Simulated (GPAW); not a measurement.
# Zincblende CdS: the rise of the dielectric function over the RPA from a bootstrap −α/q² kernel

## Problem

Cadmium sulfide in its zincblende form, met in thin films and nanocrystals, is a direct-gap semiconductor. Its refractive index below the absorption edge governs how a layer reflects and guides light. The random-phase approximation (RPA) gives this index from the band structure but leaves out the attraction between the excited electron and the hole. A cheap remedy adds an exchange-correlation kernel $-\alpha/q^2$, whose strength the bootstrap condition fixes from the dielectric constant itself.

The data below are computed for a measured crystal structure. The ions are held still, so "static" means the electronic response at zero frequency, without the lattice contribution of this polar crystal.

| quantity | symbol | value | unit | origin |
| --- | --- | --- | --- | --- |
| origin of the cell | $\text{cell}$ | measured (diffraction) | – | structure |
| k-point mesh of the calculation | $\mathbf{k}$ | 14×14×14 | – | setting of the run |
| cutoff for local fields | $E_{LF}$ | 60 | eV | setting of the run |
| Lorentzian broadening of the spectrum | $\eta$ | 0.1 | eV | setting of the run |
| least direct gap on the mesh, scissors shift included | $E_g^{dir}$ | 1.846 | eV | computed [1] |
| scissors shift in both calculations | $\Delta$ | 1 | eV | chosen condition |
| static RPA dielectric constant with local fields | $\varepsilon_{RPA}(0)$ | 5.418 | – | computed [2] |
| photon energy below the edge | $E_b$ | 1.302 | eV | chosen condition |
| RPA ε₁ there | $\varepsilon_{RPA}(E_b)$ | 5.895 | – | computed [2] |
| static constant without local fields (independent particles) | $\varepsilon_{IP}(0)$ | 5.952 | – | computed [2] |

[1] Computed: GPAW 26.7.0, DFT, LDA, plane-wave PAW (GPAW data sets), scalar-relativistic, bands on a dense mesh at fixed density.

[2] Computed: GPAW 26.7.0, DFT, LDA, plane-wave PAW (GPAW data sets), scalar-relativistic, linear-response TDDFT, optical limit.

1. Relate the dielectric function with the kernel to that of the RPA, if the kernel acts only on the macroscopic field.
2. Find the static constant and its rise over the RPA, first with the independent-particle constant replaced by the RPA one, then with the two kept apart.
3. Find the dielectric function and the refractive index at the photon energy $E_b$.
4. Decide whether a kernel of this strength can bind an exciton below the edge.

## Solution

### The kernel in the macroscopic response

In atomic units, the density response without the long-range Coulomb term obeys the Dyson equation

$$\bar\chi=\chi_0+\chi_0(\bar v+f_{xc})\bar\chi,\qquad \varepsilon=1-v_0\bar\chi_{00},\qquad v_0=\frac{4\pi}{q^2}.$$

Here $\chi_0$ is the independent-particle response, and $\bar v$ is the Coulomb interaction at the finite reciprocal-lattice vectors, the source of the local fields. As $q\to0$ the head $\bar\chi_{00}$ vanishes as $q^2$, so the head of the kernel can change the macroscopic result only if it diverges as $1/q^2$. At finite reciprocal-lattice vectors a kernel acts more weakly, through the local fields.

The first approximation lets $f_{xc}=-\alpha/q^2$ act on the head alone. The RPA response already contains $\bar v$, and the head then obeys exactly

$$\frac{1}{\bar\chi_{00}}=\frac{1}{\bar\chi_{00}^{RPA}}-f_{xc}.$$

Inserting $\bar\chi_{00}=-q^2(\varepsilon-1)/4\pi$ on both sides gives

$$\varepsilon-1=\frac{\varepsilon_{RPA}-1}{1-\dfrac{\alpha}{4\pi}(\varepsilon_{RPA}-1)}.$$

A positive $\alpha$ offsets part of the Coulomb repulsion and so raises the response.

### The bootstrap condition at zero frequency

The bootstrap sets $f_{xc}=\varepsilon^{-1}(0)/\chi_0(0)$. With $x=\varepsilon_{RPA}(0)-1$ and $x_0=\varepsilon_{IP}(0)-1$, this reads

$$\frac{\alpha}{4\pi}=\frac{1}{\varepsilon(0)\,x_0}.$$

The two susceptibilities are

$$x=5.418-1=4.418,\qquad x_0=5.952-1=4.952.$$

**Local fields ignored in the kernel.** Setting $x_0\approx x$ closes the loop as $(\varepsilon-1)^2=\varepsilon x$, so that

$$\varepsilon^{(1)}(0)=1+\frac{x}{2}+\sqrt{\frac{x^2}{4}+x}=1+\frac{4.418}{2}+\sqrt{9.298}=6.258.$$

**The two constants kept apart.** The condition becomes

$$x_0\varepsilon^2-b\,\varepsilon+x=0,\qquad b=x+x_0+xx_0.$$

At $\varepsilon=1$ the left side equals $-xx_0$, which is negative. One root therefore lies below 1 and the other above, and a static dielectric constant must be the larger:

$$b=4.418+4.952+4.418\times4.952=31.25,$$

$$\varepsilon(0)=\frac{31.25+\sqrt{31.25^2-4\times4.418\times4.952}}{2\times4.952}=\frac{31.25+29.82}{2\times4.952}=6.166.$$

The rise over the RPA is

$$\delta\varepsilon=6.166-5.418=0.748.$$

Dividing the quadratic by $x_0\varepsilon$ shows what controls this number:

$$\varepsilon-\varepsilon_{RPA}=\frac{x}{x_0}\left(1-\frac1\varepsilon\right).$$

Without local fields the rise would tend to one unit for a large dielectric constant. Here the first factor is 0.892 and the second about 0.84, which reproduces the rise of about 0.75.

### Below the absorption edge

The static condition fixes the strength of the kernel:

$$\alpha=\frac{4\pi}{6.166\times4.952}=0.412.$$

The same $\alpha$ is now used at $E_b=1.302$ eV, which lies 0.544 eV below the least direct gap. The broadening leaves a small imaginary part there, but it affects the real part only in second order and is dropped:

$$\varepsilon(E_b)=1+\frac{5.895-1}{1-0.412\times(5.895-1)/4\pi}=1+\frac{4.895}{0.8395}=6.831,$$

$$n(E_b)=\sqrt{6.831}=2.614.$$

The rise is now $6.831-5.895=0.936$. It exceeds the static one because, at fixed $\alpha$, the added response grows at least as the square of the RPA susceptibility.

### The condition for a bound exciton

A bound state would appear as a pole below the edge, where the denominator vanishes. This requires an RPA value of

$$\varepsilon_c=1+\frac{4\pi}{\alpha}=1+\frac{4\pi}{0.412}=31.5.$$

At $E_b$ the RPA value is 5.895, so the susceptibility would have to grow about sixfold before the edge. At a three-dimensional band edge $\varepsilon_{RPA}$ has only a finite cusp, and broadening rounds it further. This argues against a bound exciton from so weak a kernel. Real CdS does have weakly bound excitons, and a single static $\alpha$ cannot reproduce their series.

### The closed form against the full matrix

The reference solves the matrix equation with the kernel on all reciprocal-lattice vectors. It shares the bands and the scissors shift of the input data, so it tests the reduction to the head, not the bootstrap as a description of CdS.

| quantity | model | reference value | unit | model less reference |
| --- | --- | --- | --- | --- |
| static constant, against the full matrix solution with the kernel on all reciprocal-lattice vectors | 6.166 | 6.179 (a) | – | −0.013 (−0.2 %) |
| static constant with ε₀ ≈ ε_RPA, same reference | 6.258 | 6.179 (a) | – | +0.079 (+1.3 %) |
| rise over the RPA | 0.748 | 0.761 (a) | – | −0.013 (−1.7 %) |
| ε₁ below the edge | 6.831 | 6.843 (a) | – | −0.012 (−0.2 %) |

(a) Full calculation, as in [2].

Most of each dielectric constant is already in the RPA input, which makes the rise the stricter test. It comes out 1.7 % too small.

The neglected part of the kernel accounts for this in sign and size. At finite reciprocal-lattice vectors a kernel with the same $\alpha$ cancels a fraction $\alpha/4\pi$, about 3 %, of the repulsion behind the local fields. Those fields lower the independent-particle constant by $5.952-5.418=0.534$, so weakening them should raise the full result by about 0.02. This argued figure is somewhat generous, because the local fields are themselves screened and change less than in proportion to the repulsion. The actual shortfall is 0.013, and nearly the same below the edge.

Replacing $\varepsilon_{IP}$ by $\varepsilon_{RPA}$ in the kernel costs more: the static constant is then too high by 0.079, about a tenth of the whole rise. The distinction would matter more in a crystal with stronger local fields.

For zincblende CdS the bootstrap kernel thus adds about 0.75 to the static constant and about 0.94 at $E_b$. The static rise is insensitive to the chosen scissors shift: if $x/x_0$ stays the same, an error of one tenth in $\varepsilon(0)$ changes it by only about 2 %. The value at $E_b$ is less secure, since it also depends on the distance to an edge that the shift has placed.

### A neighbouring quantity

With the complex RPA function inserted, the same relation gives the absorption above the edge. Set against a measured spectrum, it would test whether a strength fixed at zero frequency also moves the right amount of absorption to lower energy.

Measured cost of this study's runs, whether or not they are used above (GPAW, LDA, CdS, 2 atoms, cutoff 450 eV), all on 1 thread of Arm Neoverse V1, shared host:

| run | k-mesh | local-field cutoff | runs | wall time |
| --- | --- | --- | --- | --- |
| SCF | 7×7×7 | – | 1 | 8 s |
| states at fixed density | 14×14×14 | – | 1 | 2.4 min |
| dielectric function | 14×14×14 | 60 eV | 2 | 16 s each |

Each time is that of one step. Some steps read the files of earlier runs, which need not all be listed here.

[Starting structures of one or more of these runs were taken from the Crystallography Open Database.]
